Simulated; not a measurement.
**From HSE06 to G0W0: BiOBr (P4/nmm)**

Aim: the quasiparticle gap of BiOBr (P4/nmm), starting from HSE06.

Calculated with the unnamed code; HSE06, then G0W0 on it, plane waves, PAW.

The database entry behind the starting cell differs from later determinations by our own check (0.1 to 0.3 % short, probably kX units), so it need not match the best structure at ambient conditions.

### Step 1. The structure

Symmetry: P4/nmm, No. 129, tetragonal system. Conventional cell: a = 3.916 Å, b = 3.916 Å, c = 8.077 Å, α = 90.00°, β = 90.00°, γ = 90.00°. Nearest to Bi lie 4 O at 2.32 Å and 4 Br at 3.18 Å. Nearest to Br lie 4 Bi at 3.18 Å. O has 4 Bi at 2.32 Å nearest. Farther neighbours and most contacts between anions are not listed.

The cell and positions come from the Crystallography Open Database and are kept as given unless a step says otherwise. Spin-orbit coupling is left out unless a step names it. The default PAW set here is soft_2. Its files were made with PBE.

### Step 2. HSE06 levels on the mesh and at listed points

HSE06 mixes in a quarter of exact exchange at short range.

This step: DFT, HSE06, plane waves, PAW.

Input file input.yaml:

```yaml
crystal:
  lattice:
    - [3.916, 0.0, 0.0]
    - [0.0, 3.916, 0.0]
    - [0.0, 0.0, 8.077]
  atoms:
    - { symbol: Bi, position: [0.0, 0.5, 0.154] }
    - { symbol: Bi, position: [0.5, 0.0, 0.846] }
    - { symbol: Br, position: [0.0, 0.5, 0.653] }
    - { symbol: Br, position: [0.5, 0.0, 0.347] }
    - { symbol: O, position: [0.0, 0.0, 0.0] }
    - { symbol: O, position: [0.5, 0.5, 0.0] }
kpoints:
  mp_grid: { grid: [4, 4, 2] }
  band_path:
    path:
      - [0.0, 0.0, 0.0]
      - [0.0, 0.5, 0.0]
      - [0.5, 0.5, 0.0]
      - [0.0, 0.0, 0.5]
      - [0.0, 0.5, 0.5]
      - [0.5, 0.5, 0.5]
      - [0.0, 0.4, 0.5]
    npoints: 1
hamiltonian:
  xc: hse06
scf:
  occupations: { method: fixed }
  n_extra_bands: 6
output:
  forces: true
  stress: true
  eigenvalues: true
```

Started as:

```console
dft run input.yaml --threads 3 --pin off --max-ram 64512MiB --backend cuda --events-out ev --progress --plain --runs-dir out --devices 1 --max-vram 24GiB  # rebuilt from the run's record
```

Numbers of over 12 decimals in the logs are rounded to 6 here.

The program printed:

```text
Warning: output.stress: scf.convergence.dr2_threshold = 1e-7 eV (the SCF's general default) is looser than the 6e-10 eV advised for a printed stress (1e-10 eV for each atom of the cell: 6). What an SCF threshold leaves in a stress goes as its square root, and in the free energy as the threshold itself, and one threshold admits the most on a small cell: [figures from the program's tests cut] Set scf.convergence.dr2_threshold to 6e-10 eV or tighter. The threshold is an SCF's pass mark: one that does not reach it within its budget of iterations ends unconverged, or closes short of it on a stop that the run arms, and scf.convergence.dr2_threshold's page says what that costs each kind of run
Warning: output.stress: scf.exx.energy_threshold = 1e-6 eV is looser than the 6e-8 eV advised for a stress under a hybrid functional (1e-8 eV for each atom of the cell: 6). Every SCF of the exchange loop can meet its threshold on dr2 while the loop round them stops early: no threshold on dr2 bounds what that leaves in the stress. Set scf.exx.energy_threshold to 6e-8 eV or tighter. The threshold is the loop's pass mark: a loop that does not reach it within its budget of cycles ends unconverged, and scf.exx.energy_threshold's page has the law
scf.n_extra_bands = 6 over 28 filled bands (N_el = 56.0): the run solves 34 bands
GPUs: using 1 of 1 available (devices: 1).
Engine: dft, x86_64-unknown-linux-gnu
Pseudopotentials: kind: paw
Pseudopotential: Bi, paw, valence charge 15, recommended cutoff 420 eV (normal), Bi.paw
Pseudopotential: Br, paw, valence charge 7, recommended cutoff 420 eV (normal), Br.paw
Pseudopotential: O, paw, valence charge 6, recommended cutoff 420 eV (normal), O.paw
Functional definition: HSE06
  parameter a = 0.25
  parameter omega = 0.11/bohr
  exchange = pbe_x - a*pbe_x_sr(omega) + a*exact_x_sr(omega)
  correlation = pbe_c
davidson cushion auto → on  (no smearing: the cushion is to keep the highest requested band from converging to the state above it; pin scf.eigensolver.cushion to override)
device memory: the entry about to start is reckoned to put 1.5 GiB on a device that reports 68.8 GiB free (of which the cap on the GPU budget leaves the run 24.0 GiB)
GPU FFT provider: cuFFT
GPU libraries: cuBLAS 13.8.1, cuFFT 12.4.0, cuSOLVER 12.3.2
Crystal: 6 atoms, lattice volume = 123.861 Å³
Basis set: ecut = 420 eV, 2419 PW (Γ), exchange–correlation on 54×54×108 points (8 copies of the dense FFT grid, shifted against one another)
Bands: 34, of which v1, the nominal top of the filled ones, is band 28 counted from 1 (27 counted from 0)
Symmetry: 16 space group operations
Space group: P4/nmm (ITA 129), of the structure as read, at distance tolerance 5.0e-5 Å
k-points: 12 of 32
Non-local potential: Bi, projectors of the file, l = 0: 2, l = 1: 2, l = 2: 2, l = 3: 2
Non-local potential: Br, projectors of the file, l = 0: 2, l = 1: 2, l = 2: 2
Non-local potential: O, projectors of the file, l = 0: 2, l = 1: 2, l = 2: 1
PAW form: soft (Blöchl's): semilocal exchange-correlation on the pseudo side does not see the compensation charge
PAW frozen core: Bi, regenerated for the run's functional, and the local potential with it (the file was generated under x = pbe(κ = 0.804, μ = 0.219515), c = pbe(β = 0.066725))
PAW frozen core: Br, regenerated for the run's functional, and the local potential with it (the file was generated under x = pbe(κ = 0.804, μ = 0.219515), c = pbe(β = 0.066725))
PAW frozen core: O, regenerated for the run's functional, and the local potential with it (the file was generated under x = pbe(κ = 0.804, μ = 0.219515), c = pbe(β = 0.066725))
PAW one-centre angular grid: Bi, 590 points (default); XC on 64 Gauss nodes
PAW one-centre angular grid: Br, 110 points (default); XC on 64 Gauss nodes
PAW one-centre angular grid: O, 110 points (default); XC on 96 Gauss nodes
Initial density: superposition of atomic densities (neutral atoms: chi_scale 0, normalization atom), corrected by the library's trained network
Initial wavefunctions: pseudopotential atomic-orbital guess
GPU buffer pool allocated for 39366 grid points (all kernels)
GPU transforms: local potential and band sums: pruned to the plane-wave sphere, on 27×27×54
Functional: x = pbe(κ = 0.804, μ = 0.219515), c = pbe(β = 0.066725), warm-up for x = pbe(κ = 0.804, μ = 0.219515) + 0.25 (exact − pbe) at short range (hse, ω = 0.207870 Å⁻¹), c = pbe(β = 0.066725); HSE06 as pw.x's `hse` composes it (authors' and Libxc's form: `xc: wpbeh`)
SCF iter   1: F=—  HF=-31495.987437 eV  |F-HF|=—  |Δ(HF+E_count)|=         —  Δρ=2.02e-3  dr2=9.27e-3  ethr=1.77e-3  ⟨swp⟩=6.0  Hψ=1762  notcnv=0
preconditioner: auto → none  [insulator: Δε(μ)=2.254 eV  Ē_g=16.487 eV  n_scr=30 (ndim 8)  ℏωp=25.0 eV  f_vac=0.002]
SCF iter   2: F=—  HF=-31495.993134 eV  |F-HF|=—  |Δ(HF+E_count)|=   5.70e-3  Δρ=2.59e-3  dr2=2.10e-2  ethr=1.66e-5  ⟨swp⟩=5.0  Hψ=1409  notcnv=0  defer=1
SCF iter   3: F=—  HF=-31495.989968 eV  |F-HF|=—  |Δ(HF+E_count)|=   3.17e-3  Δρ=8.45e-4  dr2=9.96e-4  ethr=1.66e-5  ⟨swp⟩=4.0  Hψ=1059  notcnv=0
iter 4 solved again at ethr=7.96e-8 eV; its pass at ethr=1.78e-6 eV (dr2=4.46e-5 eV) is discarded
SCF iter   4: F=-31495.990132 eV  HF=-31495.990056 eV  |F-HF|=7.59e-5  |Δ(HF+E_count)|=   8.76e-5  Δρ=3.00e-4  dr2=5.04e-5  ethr=7.96e-8  ⟨swp⟩=3.1  Hψ=2131  notcnv=0
SCF 1 stopped early in 4 iterations: F = -31495.990132 eV  dr2 = 5.04e-5
  greatest PAW one-centre occupation: 0.991 electrons in one spin orbital (limit 2), on the Bi atom at site 1 (counted from 0), in its partial waves of l = 2
device memory: the entry about to start is reckoned to put 2.1 GiB on a device that reports 68.7 GiB free (of which the cap on the GPU budget leaves the run 24.0 GiB)
GPU FFT provider: cuFFT
GPU libraries: cuBLAS 13.8.1, cuFFT 12.4.0, cuSOLVER 12.3.2
Initial density: handed on by an earlier stage of this run
Initial wavefunctions: those handed on with the density
GPU buffer pool allocated for 39366 grid points (all kernels)
GPU transforms: local potential and band sums: pruned to the plane-wave sphere, on 27×27×54
Functional: x = pbe(κ = 0.804, μ = 0.219515) + 0.25 (exact − pbe) at short range (hse, ω = 0.207870 Å⁻¹), c = pbe(β = 0.066725); HSE06 as pw.x's `hse` composes it (authors' and Libxc's form: `xc: wpbeh`)
Exchange kernel: α = 0.2500, screened, ω = 0.2079 Å⁻¹, Wigner–Seitz truncation, v(0) = 1033.7252 eV·Å³, q-mesh 4×4×2, nearest image of the exchange supercell L = 15.66 Å, pair-density grid 24×24×40, without the augmentation charges, whose exchange is taken in its separable form by FFT convolution over the k-point mesh (sized by the pseudopotential files, 27×27×54 at the most), smooth part of the exact exchange by density-matrix convolution in up to 2.50 GiB of GPU memory as planned if the GPU has room (build and FFT work areas not counted)
Frozen-core exchange: fock
SCF iter   1: F=—  HF=-31506.449005 eV  |F-HF|=—  |Δ(HF+E_count)|=         —  Δρ=7.32e-3  dr2=7.34e-2  ethr=9.00e-7  ⟨swp⟩=7.5  Hψ=2393  notcnv=0
preconditioner: auto → none  [insulator: Δε(μ)=3.232 eV  Ē_g=18.555 eV  n_scr=30 (ndim 8)  ℏωp=25.0 eV  f_vac=0.002]
SCF iter   2: F=—  HF=-31506.429384 eV  |F-HF|=—  |Δ(HF+E_count)|=   1.96e-2  Δρ=4.98e-3  dr2=2.21e-2  ethr=9.00e-7  ⟨swp⟩=5.1  Hψ=1699  notcnv=0
SCF iter   3: F=—  HF=-31506.426530 eV  |F-HF|=—  |Δ(HF+E_count)|=   2.85e-3  Δρ=2.14e-3  dr2=1.27e-2  ethr=9.00e-7  ⟨swp⟩=5.0  Hψ=1663  notcnv=0
SCF iter   4: F=—  HF=-31506.443992 eV  |F-HF|=—  |Δ(HF+E_count)|=   1.75e-2  Δρ=1.32e-3  dr2=3.16e-3  ethr=9.00e-7  ⟨swp⟩=5.0  Hψ=1717  notcnv=0
SCF iter   5: F=—  HF=-31506.443174 eV  |F-HF|=—  |Δ(HF+E_count)|=   8.18e-4  Δρ=2.26e-4  dr2=1.48e-4  ethr=9.00e-7  ⟨swp⟩=4.0  Hψ=1310  notcnv=0
SCF iter   6: F=—  HF=-31506.443682 eV  |F-HF|=—  |Δ(HF+E_count)|=   5.08e-4  Δρ=4.14e-4  dr2=2.80e-4  ethr=1.45e-7  ⟨swp⟩=4.0  Hψ=1427  notcnv=0
SCF iter   7: F=-31506.443628 eV  HF=-31506.443629 eV  |F-HF|=3.09e-7  |Δ(HF+E_count)|=   5.31e-5  Δρ=5.24e-5  dr2=3.57e-6  ethr=1.45e-7  ⟨swp⟩=4.0  Hψ=1126  notcnv=0
SCF 2 stopped early in 7 iterations: F = -31506.443628 eV  dr2 = 3.57e-6
  Residual-converged pass: ⟨swp⟩=5.0  Hψ=1529  notcnv=0  max |occ|·‖R‖ = 6.4e-6 eV (tolerance 6.7e-6 eV)  dr2=3.33e-6  dr2_onsite=3.59e-7  max |Δocc| = 0.0e0
hybrid outer 1: dexx = +2.161e-2 eV, tail = 7.41e-5 eV
GPU FFT provider: cuFFT
GPU libraries: cuBLAS 13.8.1, cuFFT 12.4.0, cuSOLVER 12.3.2
GPU buffer pool allocated for 39366 grid points (all kernels)
GPU transforms: local potential and band sums: pruned to the plane-wave sphere, on 27×27×54
Exchange kernel: α = 0.2500, screened, ω = 0.2079 Å⁻¹, Wigner–Seitz truncation, v(0) = 1033.7252 eV·Å³, q-mesh 4×4×2, nearest image of the exchange supercell L = 15.66 Å, pair-density grid 24×24×40, without the augmentation charges, whose exchange is taken in its separable form by FFT convolution over the k-point mesh (sized by the pseudopotential files, 27×27×54 at the most), smooth part of the exact exchange by density-matrix convolution in up to 2.50 GiB of GPU memory as planned if the GPU has room (build and FFT work areas not counted)
Frozen-core exchange: fock
SCF iter   1: F=—  HF=-31506.443491 eV  |F-HF|=—  |Δ(HF+E_count)|=         —  Δρ=1.02e-4  dr2=2.01e-5  ethr=6.61e-7  ⟨swp⟩=2.0  Hψ=900  notcnv=0
preconditioner: auto → none  [insulator: Δε(μ)=3.192 eV  Ē_g=18.569 eV  n_scr=30 (ndim 8)  ℏωp=25.0 eV  f_vac=0.004]
SCF iter   2: F=—  HF=-31506.443489 eV  |F-HF|=—  |Δ(HF+E_count)|=   1.90e-6  Δρ=2.38e-5  dr2=5.58e-7  ethr=3.32e-8  ⟨swp⟩=4.0  Hψ=1170  notcnv=0
SCF iter   3: F=—  HF=-31506.443490 eV  |F-HF|=—  |Δ(HF+E_count)|=   8.59e-7  Δρ=9.22e-6  dr2=1.25e-7  ethr=7.35e-10  ⟨swp⟩=4.0  Hψ=1384  notcnv=0
SCF iter   4: F=—  HF=-31506.443490 eV  |F-HF|=—  |Δ(HF+E_count)|=   1.39e-8  Δρ=1.97e-6  dr2=8.63e-9  ethr=1.81e-10  ⟨swp⟩=3.0  Hψ=961  notcnv=0
SCF iter   5: F=—  HF=-31506.443490 eV  |F-HF|=—  |Δ(HF+E_count)|=   2.30e-8  Δρ=1.93e-6  dr2=9.39e-9  ethr=8.00e-12  ⟨swp⟩=4.1  Hψ=1391  notcnv=0
SCF iter   6: F=-31506.443490 eV  HF=-31506.443490 eV  |F-HF|=7.64e-11  |Δ(HF+E_count)|=   1.84e-9  Δρ=3.39e-7  dr2=1.43e-10  ethr=8.00e-12  ⟨swp⟩=3.6  Hψ=1050  notcnv=0
SCF 3 converged in 6 iterations: F = -31506.443490 eV  dr2 = 1.43e-10
  Residual-converged pass: ⟨swp⟩=3.2  Hψ=1151  notcnv=0  max |occ|·‖R‖ = 7.7e-7 eV (tolerance 7.7e-7 eV)  dr2=1.51e-10  dr2_onsite=1.33e-11  max |Δocc| = 0.0e0
hybrid outer 2: dexx = +9.520e-7 eV, tail = 2.17e-8 eV, Δε = 3.53e-3 eV (about 7.41e-5 eV left of the loop's levels), ΔF = 9.07e-3 eV/Å (tail 9.12e-4)
device memory: the entry about to start is reckoned to put 0.6 GiB on a device that reports 68.4 GiB free (of which the cap on the GPU budget leaves the run 24.0 GiB)
NSCF: frozen V_eff on 7 k-points
hybrid SCF converged: 2 outer / 13 inner (+4 warm-up), last move |dexx| = 9.52e-7 eV, tail = 2.17e-8 eV
Stability not checked: this state was not tested for a lower state beside it, because the functional holds exact exchange (a hybrid, or Hartree-Fock), whose exchange loop this test does not read (fock_operator; see scf.lower_state_search)
Free energy (F): -31506.443490 eV
Frozen-core exchange: fock
Harris-Foulkes:  -31506.443490 eV  (|F-HF|=7.64e-11)
Internal energy: -31506.443490 eV  (E = F + TS)
E sigma→0 (E₀):  -31506.443490 eV
Fermi energy:    6.821216 eV
--- Per-component energies (eV) ---
  E_band       = -318.786521
  E_kinetic    = 1218.565368
  E_local      = -5439.173617  (includes V_loc(G=0)·N_el)
  E_nonlocal   = 1366.528215
  E_hartree    = 1994.162895
  E_xc         = -779.852082
  E_vxc        = -548.592211  (∫ρ·V_xc dr)
  E_exx        = -135.028344  (= α·E_x^exact, valence–valence)
  E_paw        = -26214.743081  (= ΣΔE_a)
  E_vpaw       = -634.386721  (= ΣTr[D̂ρ^β])
  E_aug_tail   = 0.004007  (compensation charges beyond the density's cutoff)
  E_ewald      = -3516.430001
  E_core_change = -0.476852  (= ΣΔE_core)
  E_smearing   = -0.000000  (= −TS)
  E_closure    = -0.000000  (closes the sum)
  Σ components = -31506.443490   (vs F -31506.443490, Δ=0.00e0)
--- Forces (eV/Å), atoms counted from 1 ---
  atom   1  Bi    -0.00000000     0.00000000    -0.12601069
  atom   2  Bi     0.00000000     0.00000000     0.12601069
  atom   3  Br     0.00000000     0.00000000     0.15067198
  atom   4  Br     0.00000000     0.00000000    -0.15067198
  atom   5  O      0.00000000     0.00000000    -0.00000000
  atom   6  O     -0.00000000     0.00000000     0.00000000
  max |Σ_I F_I| component: 1.29e-25 eV/Å
--- Stress (GPa, compression-positive) ---
        0.456756       0.000000      -0.000000
        0.000000       0.456756       0.000000
       -0.000000       0.000000       0.826572
  P = ⅓ Tr σ = 0.5800 GPa (5.800 kbar)
--- Band table (eV; the first three rows and the last of 12) ---
  k-point 0: bands = [... 24 lower, 5.7195, 6.0301, 6.0301, 6.2279, 10.2528, 11.1761, 12.9589, 12.9589, ... 2 higher]
  k-point 1: bands = [... 24 lower, 5.7618, 6.3400, 6.3400, 6.7342, 10.0126, 10.4433, 12.7821, 12.7821, ... 2 higher]
  k-point 2: bands = [... 24 lower, 6.1909, 6.3716, 6.4502, 6.7629, 11.8939, 12.1820, 12.1920, 12.7025, ... 2 higher]
  k-point 11: bands = [... 24 lower, 5.5087, 5.5087, 5.6301, 5.6301, 11.9430, 11.9430, 13.4358, 13.4358, ... 2 higher]
```

Elapsed: 19 s, on 1 × NVIDIA H100 80GB HBM3 (shared by 3 runs) with 3 threads of AMD EPYC 7R13 (Zen 3), shared host; peak memory 2 GiB.

Reading the cycles: dr2 is the Hartree energy of the density residual (eV), the measure of convergence; HF is the Harris–Foulkes estimate of the energy, which meets the free energy F at convergence.

Numbers from this step:

| Property | Result |
| --- | --- |
| gap | 3.035 eV |
| valence top at | k = (0.000, 0.400, 0.500) |
| conduction bottom at | Z |
| least direct gap | 3.278 eV |
| exact-exchange fraction | 0.25 |

Over mesh and listed points the gap is 3.035 eV, from k = (0.000, 0.400, 0.500) to k = (0.000, 0.000, 0.500). The least direct gap found is 3.278 eV, at k = (0.000, 0.000, 0.500). On the 4×4×2 mesh alone the same run gives 3.191 eV, so that mesh misses an edge of HSE06: 3.191 − 3.035 = +0.156 eV. The program's warnings for this run: stress exchange threshold loose; stress scf threshold loose.

(Continued in part 2 of 2.)

[Paths, hosts, dates, memory and timing lines, banners, echoed tables and standing remarks are left out of the program output.]

[Logs are printed without paths, hosts, clocks, repeated set-up lines and the standing remarks that a program may print on its own settings, such as how far it seeks lower states.]

[Runs of the session that timed out or met a known fault of the program may be left out.]

[Cells called generated may have been cut or substituted from an entry of the Crystallography Open Database or the Materials Project.]

[Hosts, paths, dates, database ids (printed as entryN), source tags and the programs' standing remarks are cut or masked in the printed files.]

[Where an RPA ε∞ is given, it is that of the G0W0 mesh and is not shown converged in it. Names of k-points follow the symmetry that the program found, which can be lower than the space group named. Band edges on a path are those of the sampled points; other points can move an edge, and change direct to indirect where valleys lie close.]

[Hybrid gaps are those of their k-mesh and are not shown converged in it.]
